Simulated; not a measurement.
# V_N-Pt_Ga in GaN (F-43m), charge +2, part 2 of 2

One charge state (+2) of a complex in GaN (F-43m), run in a cell of 54 host atoms with 1 site emptied and Pt put on another atom's site.

Plane-wave PAW DFT, r2SCAN; relaxation and single points of a defect supercell at fixed charge in a uniform background.

So far: The starting structure; Relaxation, r2SCAN.

## Step 2: Relaxation, r2SCAN (continued)

Level of this step: plane-wave PAW DFT, r2SCAN; relaxation of all atoms of a defect supercell at fixed charge in a uniform background; PAW set soft_1.

Relaxation path:

```
step  energy less that of the first step (eV)  largest force component (eV/Å)
   1                                   0.0000                          1.8944
   2                                  -1.3989                          0.8601
   3                                  -1.7615                          0.1943
   4                                  -1.7704                          0.1003
   5                                  -1.7852                          0.1367
   6                                  -1.7894                          0.3625
   7                                  -1.8083                          0.2578
   8                                  -1.7827                          0.5092
   9                                  -1.8207                          0.0433
  10                                  -1.8222                          0.0324
  11                                  -1.8232                          0.0224
  12                                  -1.8239                          0.0133
```

Relaxation step 8 was tried and not accepted.

The atoms that moved most (Å, from the sites as typed, ahead of the random displacement, the mean shift of all atoms taken out):

| atom | dx | dy | dz | length |
| --- | --- | --- | --- | --- |
| Pt28 | -0.140 | -0.140 | 0.136 | 0.240 |
| Ga27 | -0.092 | -0.092 | -0.109 | 0.170 |
| Ga44 | -0.028 | 0.096 | 0.029 | 0.104 |
| Ga32 | 0.096 | -0.027 | 0.028 | 0.103 |
| N31 | 0.010 | 0.032 | -0.035 | 0.048 |
| N43 | 0.031 | 0.010 | -0.035 | 0.048 |
| N24 | -0.036 | 0.026 | -0.009 | 0.045 |
| N12 | 0.026 | -0.035 | -0.008 | 0.044 |

The largest force component ends at 0.0133 eV/Å, within the tolerance of 0.02 eV/Å. The energy fell by 1.82 eV, counted from the randomly displaced start.

Neighbours of the ideal centre at the end:

| atom | distance (Å) |
| --- | --- |
| Pt28 | 0.740 |
| N29 | 2.444 |
| N24 | 2.485 |
| N12 | 2.488 |
| Ga44 | 2.508 |
| Ga32 | 2.511 |
| Ga27 | 2.598 |
| N22 | 3.320 |
| N10 | 3.322 |
| N39 | 3.330 |
| N16 | 3.336 |
| N45 | 3.338 |
| N33 | 3.342 |
| Ga23 | 3.350 |
| Ga11 | 3.353 |
| Ga40 | 3.359 |

## Step 3: Single point on the relaxed structure

This run also reports how far each state near the gap is spread.

Input file qp2.point/input.yaml:

```yaml
crystal:
  checkpoint: "../qp2.relax.run"
  host: checkpoint
total_charge: 2
basis:
  ecutwfc: 500
  xc_grid: 2
hamiltonian:
  xc: r2scan
  pseudopotentials: { kind: paw, paw: { folder: soft_1 } }
kpoints:
  mp_grid: { grid: [2, 2, 2], shift: [0.5, 0.5, 0.5] }
scf:
  occupations: { method: fixed }
  max_iter: 80
output:
  forces: true
  eigenvalues: true
  charged_corrections:
    epsilon: 6.0
    static_epsilon: 10.56
    defect_position: [0.375, 0.375, 0.541667]
  eigenstates: { localisation: true }
  populations: true
checkpoint:
  read: "../qp2.relax.run"
  write: "../qp2.point.run"
  compress: false
  write_wavefunctions: false
  write_every: 100000
```

The run is started by

```bash
$ dft run input.yaml --threads 4 --pin off --max-ram 15073MiB --backend cpu --events-out ev --progress --plain --runs-dir out
```

Numbers of over 12 decimals in the logs are rounded to 6 here.

The log of the run:

```text
[...]
crystal.checkpoint: the structure is that of <dir>, a `relax` run, at its step 12: its result, under r2scan at a charge of 2 e; 53 atoms read, 0 with a starting moment; crystal.structure_sha256 for this input is
[...]
Crystal: 53 atoms, lattice volume = 614.353 Å³
Basis set: ecut = 500 eV, 15593 PW (Γ), exchange–correlation on 144×144×144 points (8 copies of the dense FFT grid, shifted against one another)
Bands: 295, of which v1, the nominal top of the filled ones, is band 242 counted from 1 (241 counted from 0)
Symmetry: 1 space group operations
[...]
k-points: 4 of 8 (time reversal used)
[...]
Stability of the state it starts from, as read at its close in the unpolarized treatment: not read negative (Ritz values of 1 − χ₀K, real part plus size of imaginary part, from 0.94 to 1.1, by its mixing steps under no symmetry)
[...]
SCF iter   1: F=—  HF=-121139.506583 eV  |F-HF|=—  |Δ(HF+E_count)|=         —  Δρ=5.03e-7  dr2=1.84e-9  dr2_τ=1.93e-10  ethr=1.20e-12  ⟨swp⟩=3.0  Hψ=2922  notcnv=0
[...]
SCF iter   2: F=-121139.506583 eV  HF=-121139.506583 eV  |F-HF|=1.89e-10  |Δ(HF+E_count)|=  3.64e-10  Δρ=3.20e-7  dr2=7.78e-10  dr2_τ=2.07e-11  ethr=1.00e-12  ⟨swp⟩=2.0  Hψ=2164  notcnv=0
SCF 1 converged in 2 iterations: F = -121139.506583 eV  dr2 = 7.78e-10
[...]
SCF converged after 2 iterations
Free energy (F): -121139.506583 eV
[...]
Internal energy: -121139.506583 eV  (E = F + TS)
E sigma→0 (E₀):  -121139.506583 eV
Fermi energy:    10.275859 eV
[...]
--- Forces (eV/Å), atoms counted from 1 ---
  atom   1  Ga    -0.00204657     0.00009209     0.00110347
  atom   2  N     -0.00059566    -0.00014593     0.00044809
  [... 7 atoms left out ...]
  atom  10  N     -0.00102529     0.00305198     0.00691474
  [... 1 atom left out ...]
  atom  12  N     -0.00765878    -0.00205321    -0.00498024
  [... 9 atoms left out ...]
  atom  22  N      0.00404417     0.00036980     0.00715383
  [... 1 atom left out ...]
  atom  24  N      0.00443450    -0.01019837     0.00054161
  [... 2 atoms left out ...]
  atom  27  Ga    -0.00545221    -0.00810287    -0.00965340
  atom  28  Pt     0.00124483     0.00388798    -0.00853671
  atom  29  N     -0.00244714     0.00167121     0.01327419
  [... 2 atoms left out ...]
  atom  32  Ga     0.00656598    -0.00134908     0.00288447
  [... 6 atoms left out ...]
  atom  39  N     -0.00133882    -0.00456497     0.00080587
  [... 4 atoms left out ...]
  atom  44  Ga    -0.00013766     0.00588382     0.00297801
  [... 9 atoms left out ...]
  max |Σ_I F_I| component: 6.20e-3 eV/Å
--- Charged-cell corrections in eV (Makov–Payne, q = +2.000 e, ε = 6.000 of the electrons, 10.560 with the ions) ---
[...]
E_corr1          = +1.630788  (monopole, q²α_M/2εL)
  F Makov-Payne    = n/a  (the rows are of the electrons' constant alone; dft place-levels tells what screens the charge)
[...]
--- Band table (eV) ---
[...]
[... further k-points left out ...]
--- Löwdin populations: 53 sites ---
  site symbol       q [e]
     0     Ga     12.1339
     1      N      5.7865
  [... 7 atoms left out ...]
     9      N      5.7719
  [... 1 atom left out ...]
    11      N      5.7063
  [... 9 atoms left out ...]
    21      N      5.7719
  [... 1 atom left out ...]
    23      N      5.7070
  [... 2 atoms left out ...]
    26     Ga     12.2380
    27     Pt     17.0512
    28      N      5.6693
  [... 2 atoms left out ...]
    31     Ga     12.2937
  [... 6 atoms left out ...]
    38      N      5.7730
  [... 4 atoms left out ...]
    43     Ga     12.2933
  [... 9 atoms left out ...]
  spilling = 0.001733 (of n_electrons = 484.000000)
```

It took 49 s on 4 threads of Arm Neoverse V2, shared host; peak memory 4.3 GiB.

States next to the filling edge at the first k-point, on the run's own zero (eigenstates.tsv). The participation number counts the atoms that a state is spread over, of 53; bands count from 0.

| spin | band | energy (eV) | occupation | participation | largest share on | share |
| --- | --- | --- | --- | --- | --- | --- |
| both | 236 | 8.930 | 2.00 | 20.6 | Pt28 | 0.14 |
| both | 237 | 9.049 | 2.00 | 30.6 | Pt28 | 0.07 |
| both | 238 | 9.053 | 2.00 | 22.4 | Pt28 | 0.13 |
| both | 239 | 9.420 | 2.00 | 28.7 | N49 | 0.06 |
| both | 240 | 9.456 | 2.00 | 32.0 | N4 | 0.05 |
| both | 241 | 9.889 | 2.00 | 9.7 | Pt28 | 0.26 |
| both | 242 | 10.381 | 0.00 | 5.4 | Pt28 | 0.37 |
| both | 243 | 10.448 | 0.00 | 5.7 | Pt28 | 0.35 |
| both | 244 | 12.617 | 0.00 | 49.2 | Ga27 | 0.05 |
| both | 245 | 13.544 | 0.00 | 14.9 | Ga27 | 0.20 |
| both | 246 | 13.857 | 0.00 | 12.6 | Ga44 | 0.17 |

Under r2SCAN at the first k-point of a 2×2×2 shifted mesh, the highest filled state is spread over 10 of 53 atoms, and the lowest empty one, 0.49 eV above it, is spread over 5 of 53 atoms.

Löwdin populations of the atoms near the centre, and their excess over far atoms of the same element, which can also hold differences between inequivalent host sites (the log counts sites from 0):

```
atom  distance from the centre (Å)  electrons  excess
Pt28                          0.74     17.051       -
 N29                          2.44      5.669  -0.116
 N24                          2.49      5.707  -0.078
 N12                          2.49      5.706  -0.079
Ga44                          2.51     12.293   0.157
Ga32                          2.51     12.294   0.157
Ga27                          2.60     12.238   0.102
 N22                          3.32      5.772  -0.013
```

From the caveats of place-levels on the r2SCAN run of this state at a 2×2×2 shifted mesh, each cut to its opening words:

- charge +2: how wide its charge is, is not read beside other atoms or cores, and a band state would take no correction
- charge +2: its alignment with the host at atomic sites is doubtful: the mean over the far sites moves by -0.0526 eV from their farther parts to their nearer, more than [...]
- charge +2: its displacements don't fall off away from the defect: farther atoms stand 0.011 Å off the host's places

## Step 4: Outcome

| Property | Result |
| --- | --- |
| charge | +2 |
| total moment | none, the run has no spin polarisation |
| energy over the lowest state of this charge, uncorrected | 0.13 eV |
| energy gained in the first finished relaxation of this state as set up | 1.82 eV, from the randomly displaced start |
| largest displacement from the ideal sites | 0.24 Å |
| atoms nearest to the centre | Pt 0.74, N 2.44, N 2.49, N 2.49, Ga 2.51, Ga 2.51 Å |
| highest filled state at the first k-point | spread over 10 of 53 atoms |
| lowest empty state at the first k-point | 0.49 eV above it, spread over 5 of 53 atoms |

What this shows: At charge +2 the cell relaxes by 1.82 eV from its start (a figure that depends in part on that start) in its first finished relaxation; after the last one (r2SCAN) atoms stand up to 0.24 Å from the ideal sites; at the first k-point the highest filled state is spread over 10 of 53 atoms and the lowest empty one lies 0.49 eV above it. place-levels (r2SCAN) holds charge +2 at 2 μB (lowest) and 0 μB (0.12 eV over the lowest), and puts (+3/+2) at -0.15 eV and (+2/+1) at -0.15 eV above the valence top, with a gap of 2.17 eV. Another run of this charge, with another spin or start, lies 0.13 eV lower under r2SCAN at a 2×2×2 shifted mesh, a margin that sampling or further relaxation can turn. The energy fell by 1.824 eV from the randomly displaced start; against the sites as typed, Pt28 ends farthest off, by 0.24 Å, once the mean shift is taken out. Keep in mind: r2SCAN makes the gap too small and tends to spread out bound carriers; spin–orbit coupling, which can matter with heavy atoms, is left out.

[Logs are printed without paths, hosts, clocks, repeated set-up lines and the standing remarks that a program may print on its own settings, such as how far it seeks lower states.]

[Hosts, paths, dates, database ids (printed as entryN), source tags and the programs' standing remarks are cut or masked in the printed files.]

[A defect's name tells the site on which it was built; relaxed atoms can leave that site.]

[For some hosts the program warned that the k-mesh of the response run may be too coarse for force constants and the static dielectric constant; such warnings are not shown here.]
